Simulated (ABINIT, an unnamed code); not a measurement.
# Excitons of CsCaH3 (Pm-3m): kernels and approximations, part 2 of 2

Wanted: excitons and ε₂ of CsCaH3 (Pm-3m), with cost.

ABINIT 10.8.3.22 (patched build) and the unnamed code; LDA and many-body steps on it, plane waves. Known limits of the many-body steps: not at the basis limit; no spin-orbit coupling; coarse k mesh; bindings not settled in the k mesh.

So far. Step 9 (Dielectric constant by perturbation theory): The field response gives a mean ε∞ of 3.63, which the model screening below takes as its input. Step 11 (Empty states on the mesh, 4×4×4 mesh, 28 bands): On this mesh the gap is 2.983 eV.

### Step 13. Empty states on the mesh, 4×4×4 mesh, 28 bands

This step: DFT, LDA, plane waves, norm-conserving pseudopotentials.

File run.abi:

```
acell 3*1.0 Angstrom
rprim 
  4.621186000000 0.000000000000 0.000000000000
  0.000000000000 4.621186000000 0.000000000000
  0.000000000000 0.000000000000 4.621186000000
ntypat 3
znucl 55 20 1
natom 5
typat 1 2 3 3 3
xred 
  0.000000000000 0.000000000000 0.000000000000
  0.500000000000 0.500000000000 0.500000000000
  0.500000000000 0.000000000000 0.500000000000
  0.000000000000 0.500000000000 0.500000000000
  0.500000000000 0.500000000000 0.000000000000
pp_dirpath "pseudos"
pseudos "Cs.upf, Ca.upf, H.upf"
ecut 31
ngkpt 4 4 4
nshiftk 1
shiftk 0.11 0.21 0.31
kptopt 3
chksymbreak 0
iscf -2
irdden 1
istwfk *1
nband 28
nbdbuf 4
tolwfr 1e-09
nstep 60
prtvol 0
indata_prefix "in"
outdata_prefix "out"
tmpdata_prefix "tmp"
```

Run with:

```console
abinit run.abi > log
```

This step gave:

```
gap                                                           : 2.983 eV
k of the valence top                                          : 0.0275, -0.4475, -0.4225
k of the conduction bottom                                    : -0.4725, -0.4475, 0.0775
least direct gap                                              : 2.992 eV
k points computed                                             : 64
lowest point of the top converged band, above the valence top : 9.287 eV
```

On this mesh the gap is 2.983 eV.

### Step 14. Denser, shifted k mesh (4×4×4)

This step: Bethe-Salpeter equation on LDA with a scissors shift, plane waves, norm-conserving pseudopotentials.

Changes to run.abi since step 13:

```diff
@@ -23,10 +23,23 @@
 chksymbreak 0
-iscf -2
+istwfk *1
+occopt 1
+irdwfk 1
+optdriver 99
+bs_calctype 1
+mbpt_sciss 2.246 eV
+bs_loband 9
+nband 20
+bs_exchange_term 1
+bs_coulomb_term 21
+bs_coupling 0
+bs_algorithm 2
+bs_freq_mesh 0 11 0.1 eV
+zcut 0.15 eV
+ecuteps 3
+ecutwfn 15.5
+inclvkb 2
+mdf_epsinf 3.63
 irdden 1
-istwfk *1
-nband 28
-nbdbuf 4
-tolwfr 1e-09
-nstep 60
-prtvol 0
+bs_haydock_niter 300
+bs_haydock_tol -0.02 0
 indata_prefix "in"
```

Run with:

```console
abinit run.abi > log
```

This step gave:

```yaml
direct_gap_of_the_transition_levels: 5.238 eV
transitions_in_the_window: 1728
coulomb_term_of_one_mesh_cell: 0.6095 eV
```

### Step 15. Window without empty bands

Changes to run.abi since step 14:

```diff
@@ -18,6 +18,6 @@
 ecut 31
-ngkpt 4 4 4
+ngkpt 2 2 2
 nshiftk 1
-shiftk 0.11 0.21 0.31
-kptopt 3
+shiftk 0 0 0
+kptopt 1
 chksymbreak 0
@@ -30,16 +30,13 @@
 bs_loband 9
-nband 20
+nband 11
 bs_exchange_term 1
-bs_coulomb_term 21
+bs_coulomb_term 11
 bs_coupling 0
-bs_algorithm 2
-bs_freq_mesh 0 11 0.1 eV
+bs_algorithm 1
+bs_freq_mesh 0 8 0.05 eV
 zcut 0.15 eV
-ecuteps 3
+ecuteps 3.6
 ecutwfn 15.5
 inclvkb 2
-mdf_epsinf 3.63
-irdden 1
-bs_haydock_niter 300
-bs_haydock_tol -0.02 0
+irdscr 1
 indata_prefix "in"
```

Run with:

```console
abinit run.abi > log
```

The run stopped with an error.

The program's words: BSp%nbnds cannot be smaller than homo while BSp%nbnds = 11 and Dtset%nelect =    22.00

The fault put into this input: window without empty bands.

### Step 16. The runs together

```
                                   run   mesh  transitions  broadening (eV)  direct gap (eV)  lowest state (eV)  binding (eV)  mesh cell's term (eV)  tallest peak (eV)  height
                              excitons  2×2×2          192             0.15            5.056              4.131         0.925                  1.023               4.20    14.7
            triplet (no exchange term)  2×2×2          168             0.15            5.056              3.956         1.100                  1.023                  -       -
                   beyond Tamm-Dancoff  2×2×2          168             0.15            5.056              4.130         0.926                  1.023               4.20    13.8
RPA with local fields (no direct term)  2×2×2          192             0.15            5.056                  -             -                      -               8.90    9.45
                       model screening  2×2×2          192             0.15            5.056                  -             -                  1.219               4.00    12.1
        denser, shifted k mesh (4×4×4)  4×4×4         1728             0.15            5.238                  -             -                  0.610               5.50    5.44
        denser, shifted k mesh (4×4×4)  4×4×4         1728             0.15            5.238                  -             -                  0.610               5.50    5.44
```

### Step 17. Summary of results

```json
{"excitons": "lowest state 4.131 eV (not settled in the k mesh)", "triplet (no exchange term)": "lowest state 3.956 eV (not settled in the k mesh)", "beyond Tamm-Dancoff": "lowest state 4.130 eV (not settled in the k mesh)", "RPA with local fields (no direct term)": "tallest peak 8.9 eV", "model screening": "tallest peak 4.0 eV", "denser, shifted k mesh (4×4×4)": "tallest peak 5.5 eV"}
```

What this shows: On the 2×2×2 mesh the lowest exciton lies at 4.131 eV, 0.925 eV below the direct gap; one cell of the mesh carries a screened Coulomb term of 1.02 eV, so this binding is not shown settled. That state is dark or weak; the first strong one lies at 4.192 eV. Bindings below are those of the lowest state. Triplet (no exchange term), against «excitons (2×2×2)»: the lowest state moves by −0.175 eV (keys changed: nband, bs_exchange_term and bs_freq_mesh). Triplets are dark. Beyond Tamm-Dancoff, against «excitons (2×2×2)»: the lowest state stays within 0.01 eV (keys changed: nband, bs_coupling and bs_freq_mesh). RPA with local fields (no direct term), against «excitons (2×2×2)»: the tallest peak goes from 4.20 eV to 8.90 eV (keys changed: bs_coulomb_term, bs_algorithm, bs_haydock_niter and bs_haydock_tol). Model screening, against «excitons (2×2×2)»: the tallest peak goes from 4.20 eV to 4.00 eV (keys changed: bs_coulomb_term, bs_algorithm, irdscr, mdf_epsinf, irdden, bs_haydock_niter and bs_haydock_tol). Denser, shifted k mesh (4×4×4), against «model screening (2×2×2)»: the tallest peak goes from 4.00 eV to 5.50 eV (keys changed: ngkpt, shiftk, kptopt, nband, ecuteps and the band window). Denser, shifted k mesh (4×4×4), against «denser, shifted k mesh (4×4×4)»: the tallest peak stays. For «beyond Tamm-Dancoff» the program prints the energy to 0.01 eV alone, so further digits and smaller shifts mean nothing. A rigid shift treats all transitions alike. In the G0W0 table the openings from the upper filled bands to the empty bands at the same k run from +2.25 to +3.11 eV (median +2.94), where the shift is +2.25 eV, so peaks stand off by such differences. Lines within a few meV of each other can be one level split by numerical noise, or distinct levels. Screening is static and electronic alone, and only transitions inside the band window count. The 2×2×2 mesh is coarse for this cell, which bears on the long-range parts of exchange and screening. The many-body steps are scalar-relativistic: spin-orbit coupling is not in them.

[Paths, hosts, dates, memory and timing lines, banners, echoed tables and standing remarks are left out of the program output.]

[Logs are printed without paths, hosts, clocks, repeated set-up lines and the standing remarks that a program may print on its own settings, such as how far it seeks lower states.]

[Runs of the session that timed out or met a known fault of the program may be left out.]

[Hosts, paths, dates, database ids (printed as entryN), source tags and the programs' standing remarks are cut or masked in the printed files.]

[G0W0 gaps are taken among the corrected bands and points alone; a level outside them can change the order at an edge.]

[Where the unnamed code stands beside ABINIT at settings called matched, ABINIT's density can come from a denser mesh and the files from another edition; pairs whose starting gaps differed by over 0.03 eV were left out, so agreement reads better than it is.]
